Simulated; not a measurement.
**MoS2: what the settings do to the optical spectrum**

How far do the settings move the optical read-outs of MoS2? The cell comes from an older database entry, whose edges can differ from later determinations, mostly by under a per cent.

Method: DFT, PBE, plane-wave PAW, default files, scalar-relativistic, independent-particle optical response without local fields.

The database entry behind the starting cell differs from later determinations by our own check (about 0.3 % long), so it need not match the best structure at ambient conditions.

## 1. The structure

The structure is hexagonal, space group P6_3/mmc (No. 194). Conventional cell: a = 3.169 Å, b = 3.169 Å, c = 12.324 Å, α = 90.00°, β = 90.00°, γ = 120.00°. Nearest to Mo lie 6 S at 2.41 Å. S has 3 Mo at 2.41 Å nearest. Farther neighbours and most contacts between anions are not listed.

Structure file:

```cif
data_structure
_symmetry_space_group_name_H-M 'P6_3/mmc'
_symmetry_Int_Tables_number 194
_cell_length_a 3.1690
_cell_length_b 3.1690
_cell_length_c 12.3240
_cell_angle_alpha 90.000
_cell_angle_beta 90.000
_cell_angle_gamma 120.000
_cell_volume 107.18
loop_
_atom_site_label
_atom_site_type_symbol
_atom_site_symmetry_multiplicity
_atom_site_Wyckoff_symbol
_atom_site_fract_x
_atom_site_fract_y
_atom_site_fract_z
_atom_site_occupancy
Mo1 Mo 2 c 0.66667 0.33333 0.75000 1
S1 S 4 f 0.66667 0.33333 0.37700 1
```

## 2. Spectrum

With the density converged, the vertical transitions are summed over the zone.

Input file input.yaml:

```yaml
crystal:
  lattice:
    - [3.169, 0.0, 0.0]
    - [-1.5845, 2.7444345046, 0.0]
    - [0.0, 0.0, 12.324]
  atoms:
    - { symbol: Mo, position: [0.6666666667, 0.3333333333, 0.75] }
    - { symbol: Mo, position: [0.3333333333, 0.6666666667, 0.25] }
    - { symbol: S, position: [0.6666666667, 0.3333333333, 0.377] }
    - { symbol: S, position: [0.3333333333, 0.6666666667, 0.877] }
    - { symbol: S, position: [0.6666666667, 0.3333333333, 0.123] }
    - { symbol: S, position: [0.3333333333, 0.6666666667, 0.623] }
kpoints:
  mp_grid: { grid: [9, 9, 2] }
scf:
  occupations: { method: fixed }
hamiltonian:
  xc: pbe
  pseudopotentials: { kind: paw }
output:
  optics:
    e_range: [0, 14]
    de: 0.05
    sigma: 0.1
    nscf_kmesh: { grid: [9, 9, 2] }
    bands: { spectra_wanted_up_to: 14 }
```

Started as:

```console
> dft run input.yaml --threads 4 --pin off --max-ram 8192MiB --backend cpu --events-out ev --progress --plain --runs-dir out
```

Numbers of over 12 decimals in the logs are rounded to 6 here.

The program printed:

```text
[...]
Crystal: 6 atoms, lattice volume = 107.183 Å³
Basis set: ecut = 420 eV, 2081 PW (Γ)
Bands: 32, of which v1, the nominal top of the filled ones, is band 26 counted from 1 (25 counted from 0)
[...]
Space group: P63/mmc (ITA 194), of the structure as read, at distance tolerance 4.8e-5 Å
k-points: 24 of 162
[...]
preconditioner: auto → Resta (q_TF=auto, 2.418 Å⁻¹)  ε∞=8.7  [insulator: Δε(μ)=0.963 eV  Ē_g=7.756 eV  n_scr=26 (ndim 8)  ℏωp=21.5 eV  f_vac=0.016  ε∞_Penn≈8.7]
[...]
SCF 1 converged in 10 iterations: F = -13525.540966 eV  dr2 = 1.08e-12
[...]
SCF converged after 10 iterations
Free energy (F): -13525.540966 eV
[...]
Fermi energy:    10.897347 eV
[...]
(head of the table of spectra)
# eps_inf(xx yy zz) = 16.183091 16.183091 9.919504
# eps_inf_bands = all
# eps_inf_summed_bands(xx yy zz) = 16.126449 16.126449 9.866068
# eps_inf_completed(xx yy zz) = 16.183091 16.183091 9.919504
# k_sum = mesh_cells
# eps2_relative_error = 0.0008
# eps_inf_relative_error = 0.0038
# f_sum_n_eff(xx yy zz) = 39.645076 39.645076 39.964815 of n_electrons = 52.000000
# f_sum_n_eff_momentum_only(xx yy zz) = 42.898169 42.898169 43.055325
# n_bands = 65
# n_bands_set_by = photon_energy
# valid_up_to_ev = 19.619866
# evaluated_top_ev = 85.500000
# all_electron_strengths = true
# band_completion = completed
# lanczos_steps = 7
# wanted_up_to_ev = 14.000000
# change_inside_cells = 0.0005 (estimated)
```

The job ended after 84 s (4 threads of Intel Xeon at 2.50GHz (Skylake/Cascade Lake), shared host; peak memory 1.2 GiB; 4.8 min of CPU time).

This step gave:

- electronic dielectric constant ε∞, mean over x, y and z (by symmetry where fewer were run): 14.10
- absorption onset, first axis (α over 10⁴ cm⁻¹, or the direct gap if that lies higher): 1.654 eV
- main peak of Im epsilon, first axis: 2.897 eV
- centre of weight of the strongest loss peak in the window: 8.466 eV
- photocurrent from vertical transitions in a film 500 nm thick on a perfect mirror (two passes), AM1.5G, no front reflection, all carriers collected: 23.87 mA/cm²
- least direct gap on the mesh: 1.654 eV
- bands summed: 65
- spectra valid up to: 19.62 eV
- program's estimate of the k-sum error in Im epsilon: 0.08 %
- electrons in the f-sum: 39.65

The Im ε has structure finer than the step of the table below, so its rows give means over 0.5 eV, whole bins alone (the curve runs from 0 to 14 eV). Peaks (eV: height): E ∥ x or y 2.90: 29.7, 4.35: 18.4, 10.30: 6.13; E ∥ z 5.50: 24.8, 9.45: 9.80.

Table of Im ε by photon energy; means over each step:

```
photon energy (eV)  E ∥ x or y   E ∥ z
               1.0           0       0
               1.5       0.793  2.0e-4
               2.0        8.17  0.0481
               2.5        24.9    4.42
               3.0        26.1    4.97
               3.5        14.0    4.71
               4.0        15.3    6.81
               4.5        15.5    9.98
               5.0        11.8    18.7
               5.5        10.8    21.9
               6.0        8.05    10.4
               6.5        5.70    6.16
               7.0        4.90    5.23
               7.5        4.19    6.43
               8.0        2.41    5.05
               8.5        1.74    6.95
               9.0        2.79    8.90
               9.5        3.85    8.99
              10.0        5.20    7.33
              10.5        5.77    5.12
              11.0        5.23    3.73
              11.5        4.56    4.66
              12.0        3.54    3.41
              12.5        3.14    2.59
              13.0        2.80    2.02
              13.5        2.54    1.88
```

## 3. Scissors of 0.4 eV

A scissors shift moves all empty bands up rigidly, as a cheap stand-in for the quasiparticle correction.

input.yaml: that of step 2 with these lines changed.

```diff
@@ -24,2 +24,3 @@
     sigma: 0.1
+    scissors: 0.4
     nscf_kmesh: { grid: [9, 9, 2] }
```

The program printed:

```text
[...]
Crystal: 6 atoms, lattice volume = 107.183 Å³
Basis set: ecut = 420 eV, 2081 PW (Γ)
Bands: 32, of which v1, the nominal top of the filled ones, is band 26 counted from 1 (25 counted from 0)
[...]
k-points: 24 of 162
[...]
SCF 1 converged in 10 iterations: F = -13525.540966 eV  dr2 = 1.08e-12
[...]
SCF converged after 10 iterations
Free energy (F): -13525.540966 eV
[...]
Fermi energy:    10.897347 eV
[...]
(head of the table of spectra)
# eps_inf(xx yy zz) = 14.623230 14.623230 9.291428
# eps_inf_bands = all
# eps_inf_summed_bands(xx yy zz) = 14.565537 14.565537 9.236609
# eps_inf_completed(xx yy zz) = 14.623230 14.623230 9.291428
# k_sum = mesh_cells
# eps2_relative_error = 0.0008
# eps_inf_relative_error = 0.0039
# f_sum_n_eff(xx yy zz) = 39.548209 39.548209 39.846181 of n_electrons = 52.000000
# f_sum_n_eff_momentum_only(xx yy zz) = 42.801865 42.801865 42.947728
# n_bands = 64
# n_bands_set_by = photon_energy
# valid_up_to_ev = 18.960078
# evaluated_top_ev = 84.050000
# all_electron_strengths = true
# band_completion = completed
# lanczos_steps = 7
# wanted_up_to_ev = 14.000000
# change_inside_cells = 0.0005 (estimated)
```

Elapsed: 80 s, on 4 threads; peak memory 1.1 GiB; 4.9 min of CPU time.

Numbers from this step:

| Item | Value |
| --- | --- |
| electronic dielectric constant ε∞, mean over x, y and z (by symmetry where fewer were run) | 12.85 |
| absorption onset, first axis (α over 10⁴ cm⁻¹, or the direct gap if that lies higher) | 2.054 eV |
| main peak of Im epsilon, first axis | 3.297 eV |
| photocurrent from vertical transitions in a film 500 nm thick on a perfect mirror (two passes), AM1.5G, no front reflection, all carriers collected | 13.40 mA/cm² |
| least direct gap on the mesh | 2.054 eV |
| bands summed | 64 |
| spectra valid up to | 18.96 eV |
| electrons in the f-sum | 39.55 |

The Im ε, E ∥ x or y has structure finer than the step of the table below, so its rows give means over 0.25 eV, whole bins alone (the curve runs from 0 to 14 eV). Peaks (eV: height): base run 2.900: 29.7, 4.350: 18.4, 10.300: 6.13; scissors of 0.4 eV 3.300: 29.7, 4.750: 18.4, 10.700: 6.13.

The runs together, line E ∥ x or y. Im ε, E ∥ x or y against photon energy; means over each step:

```
photon energy (eV)  base run  scissors of 0.4 eV
              1.25         0                   0
              1.50     0.210                   0
              1.75      4.70             0.00210
              2.00      8.02                1.18
              2.25      13.5                6.91
              2.50      27.0                8.69
              2.75      28.8                19.6
              3.00      27.6                28.5
              3.25      17.4                29.2
              3.50      13.9                24.1
              3.75      13.7                14.6
              4.00      15.6                13.8
              4.25      16.9                14.6
              4.50      15.4                15.6
              4.75      13.0                17.4
              5.00      11.7                14.0
              5.25      11.2                12.5
              5.50      11.2                11.3
              5.75      9.09                11.5
              6.00      8.17                10.3
              6.25      6.51                8.68
              6.50      5.70                7.65
              6.75      5.22                5.89
              7.00      4.86                5.65
              7.25      4.65                4.91
              7.50      4.21                4.94
              7.75      3.57                4.34
              8.00      2.29                4.13
              8.25      1.87                3.03
              8.50      1.72                1.99
              8.75      1.80                1.85
              9.00      2.88                1.66
              9.25      3.55                2.17
              9.50      3.85                3.22
              9.75      4.24                3.69
             10.00      5.26                3.96
             10.25      5.99                4.60
             10.50      5.78                5.62
             10.75      5.26                6.03
             11.00      5.26                5.58
             11.25      5.14                5.14
             11.50      4.58                5.33
             11.75      3.88                4.91
             12.00      3.53                4.34
             12.25      3.36                3.63
             12.50      3.12                3.51
             12.75      3.01                3.26
             13.00      2.74                3.05
             13.25      2.61                2.90
             13.50      2.49                2.74
             13.75      2.71                2.49
```

ε∞ goes from 14.1 to 12.8, the least direct gap goes from 1.65 to 2.05 eV, the onset goes from 1.65 to 2.05 eV and the main peak goes from 2.90 to 3.30 eV, at about the same cost.

## 4. Scissors of 0.8 eV

The gap is opened by hand; the transitions move up and the static response falls.

input.yaml: that of step 3 with these lines changed.

```diff
@@ -24,3 +24,3 @@
     sigma: 0.1
-    scissors: 0.4
+    scissors: 0.8
     nscf_kmesh: { grid: [9, 9, 2] }
```

The program printed:

```text
[...]
Crystal: 6 atoms, lattice volume = 107.183 Å³
Basis set: ecut = 420 eV, 2081 PW (Γ)
Bands: 32, of which v1, the nominal top of the filled ones, is band 26 counted from 1 (25 counted from 0)
[...]
k-points: 24 of 162
[...]
SCF 1 converged in 10 iterations: F = -13525.540966 eV  dr2 = 1.08e-12
[...]
SCF converged after 10 iterations
Free energy (F): -13525.540966 eV
[...]
Fermi energy:    10.897347 eV
[...]
(head of the table of spectra)
# eps_inf(xx yy zz) = 13.389869 13.389869 8.758777
# eps_inf_bands = all
# eps_inf_summed_bands(xx yy zz) = 13.331432 13.331432 8.701904
# eps_inf_completed(xx yy zz) = 13.389869 13.389869 8.758777
# k_sum = mesh_cells
# eps2_relative_error = 0.0009
# eps_inf_relative_error = 0.0039
# f_sum_n_eff(xx yy zz) = 39.458161 39.458161 39.733742 of n_electrons = 52.000000
# f_sum_n_eff_momentum_only(xx yy zz) = 42.699490 42.699490 42.832287
# n_bands = 63
# n_bands_set_by = photon_energy
# valid_up_to_ev = 18.970461
# evaluated_top_ev = 84.350000
# all_electron_strengths = true
# band_completion = completed
# lanczos_steps = 7
# wanted_up_to_ev = 14.000000
# change_inside_cells = 0.0005 (estimated)
```

It took 77 s on 4 threads; peak memory 1.2 GiB.

This step gave:

| Quantity | Value |
| --- | --- |
| electronic dielectric constant ε∞, mean over x, y and z (by symmetry where fewer were run) | 11.85 |
| absorption onset, first axis (α over 10⁴ cm⁻¹, or the direct gap if that lies higher) | 2.454 eV |
| main peak of Im epsilon, first axis | 3.697 eV |
| centre of weight of the strongest loss peak in the window | 9.317 eV |
| photocurrent from vertical transitions in a film 500 nm thick on a perfect mirror (two passes), AM1.5G, no front reflection, all carriers collected | 6.773 mA/cm² |
| least direct gap on the mesh | 2.454 eV |
| bands summed | 63 |
| spectra valid up to | 18.97 eV |
| program's estimate of the k-sum error in Im epsilon | 0.09 % |
| electrons in the f-sum | 39.46 |

The Im ε, E ∥ x or y has structure finer than the step of the table below, so its rows give means over 0.5 eV, whole bins alone (the curve runs from 0 to 14 eV). Peaks (eV: height): base run 2.90: 29.7, 4.35: 18.4, 10.30: 6.13; scissors of 0.8 eV 3.70: 29.7, 5.15: 18.4, 11.10: 6.13.

The runs together, line E ∥ x or y. The Im ε, E ∥ x or y by photon energy; means over each step:

```
photon energy (eV)  base run  scissors of 0.8 eV
               1.0         0                   0
               1.5     0.793                   0
               2.0      8.17              2.1e-4
               2.5      24.9                3.65
               3.0      26.1                13.2
               3.5      14.0                28.8
               4.0      15.3                20.1
               4.5      15.5                14.1
               5.0      11.8                16.5
               5.5      10.8                13.4
               6.0      8.05                11.4
               6.5      5.70                9.67
               7.0      4.90                6.90
               7.5      4.19                5.33
               8.0      2.41                4.67
               8.5      1.74                3.67
               9.0      2.79                1.95
               9.5      3.85                1.86
              10.0      5.20                3.41
              10.5      5.77                4.21
              11.0      5.23                5.79
              11.5      4.56                5.39
              12.0      3.54                5.15
              12.5      3.14                4.04
              13.0      2.80                3.40
              13.5      2.54                3.00
```

ε∞ goes from 14.1 to 11.8, the least direct gap goes from 1.65 to 2.45 eV, the onset goes from 1.65 to 2.45 eV and the main peak goes from 2.90 to 3.70 eV, at about the same cost.

## 5. Scissors of 1.2 eV

input.yaml: that of step 4 with these lines changed.

```diff
@@ -24,3 +24,3 @@
     sigma: 0.1
-    scissors: 0.8
+    scissors: 1.2
     nscf_kmesh: { grid: [9, 9, 2] }
```

The program printed:

```text
[...]
Crystal: 6 atoms, lattice volume = 107.183 Å³
Basis set: ecut = 420 eV, 2081 PW (Γ)
Bands: 32, of which v1, the nominal top of the filled ones, is band 26 counted from 1 (25 counted from 0)
[...]
k-points: 24 of 162
[...]
SCF 1 converged in 10 iterations: F = -13525.540966 eV  dr2 = 1.08e-12
[...]
SCF converged after 10 iterations
Free energy (F): -13525.540966 eV
[...]
Fermi energy:    10.897347 eV
[...]
(head of the table of spectra)
# eps_inf(xx yy zz) = 12.384918 12.384918 8.298330
# eps_inf_bands = all
# eps_inf_summed_bands(xx yy zz) = 12.325136 12.325136 8.240411
# eps_inf_completed(xx yy zz) = 12.384918 12.384918 8.298330
# k_sum = mesh_cells
# eps2_relative_error = 0.0009
# eps_inf_relative_error = 0.0039
# f_sum_n_eff(xx yy zz) = 39.353591 39.353591 39.633343 of n_electrons = 52.000000
# f_sum_n_eff_momentum_only(xx yy zz) = 42.590259 42.590259 42.725137
# n_bands = 62
# n_bands_set_by = photon_energy
# valid_up_to_ev = 17.394400
# evaluated_top_ev = 84.000000
# all_electron_strengths = true
# band_completion = completed
# lanczos_steps = 7
# wanted_up_to_ev = 14.000000
# change_inside_cells = 0.0004 (estimated)
```

Run time: 80 s. Hardware: 4 threads; peak memory 1.1 GiB.

Read-outs, printed or worked out from the files:

* electronic dielectric constant ε∞, mean over x, y and z (by symmetry where fewer were run): 11.02
* absorption onset, first axis (α over 10⁴ cm⁻¹, or the direct gap if that lies higher): 2.854 eV
* main peak of Im epsilon, first axis: 4.097 eV
* centre of weight of the strongest loss peak in the window: 9.739 eV
* photocurrent from vertical transitions in a film 500 nm thick on a perfect mirror (two passes), AM1.5G, no front reflection, all carriers collected: 2.708 mA/cm²
* least direct gap on the mesh: 2.854 eV
* bands summed: 62
* spectra valid up to: 17.39 eV
* electrons in the f-sum: 39.35

The Im ε, E ∥ x or y has structure finer than the step of the table below, so its rows give means over 0.5 eV, whole bins alone (the curve runs from 0 to 14 eV). Peaks (eV: height): base run 2.90: 29.7, 4.35: 18.4, 10.30: 6.13; scissors of 1.2 eV 4.10: 29.7, 5.55: 18.4, 11.50: 6.13.

The runs together, line E ∥ x or y. The Im ε, E ∥ x or y by photon energy; means over each step:

```
photon energy (eV)  base run  scissors of 1.2 eV
               1.0         0                   0
               1.5     0.793                   0
               2.0      8.17                   0
               2.5      24.9              0.0116
               3.0      26.1                5.23
               3.5      14.0                17.2
               4.0      15.3                28.8
               4.5      15.5                17.3
               5.0      11.8                14.5
               5.5      10.8                16.3
               6.0      8.05                12.8
               6.5      5.70                11.3
               7.0      4.90                9.03
               7.5      4.19                6.41
               8.0      2.41                5.14
               8.5      1.74                4.55
               9.0      2.79                3.28
               9.5      3.85                1.84
              10.0      5.20                2.11
              10.5      5.77                3.59
              11.0      5.23                4.50
              11.5      4.56                5.89
              12.0      3.54                5.29
              12.5      3.14                5.01
              13.0      2.80                3.83
              13.5      2.54                3.32
```

ε∞ goes from 14.1 to 11.0, the least direct gap goes from 1.65 to 2.85 eV, the onset goes from 1.65 to 2.85 eV and the main peak goes from 2.90 to 4.10 eV, at about the same cost.

(Part 1 of 2 ends here.)

[Logs are printed without paths, hosts, clocks, repeated set-up lines and the standing remarks that a program may print on its own settings, such as how far it seeks lower states.]

[Hosts, paths, dates, database ids (printed as entryN), source tags and the programs' standing remarks are cut or masked in the printed files.]
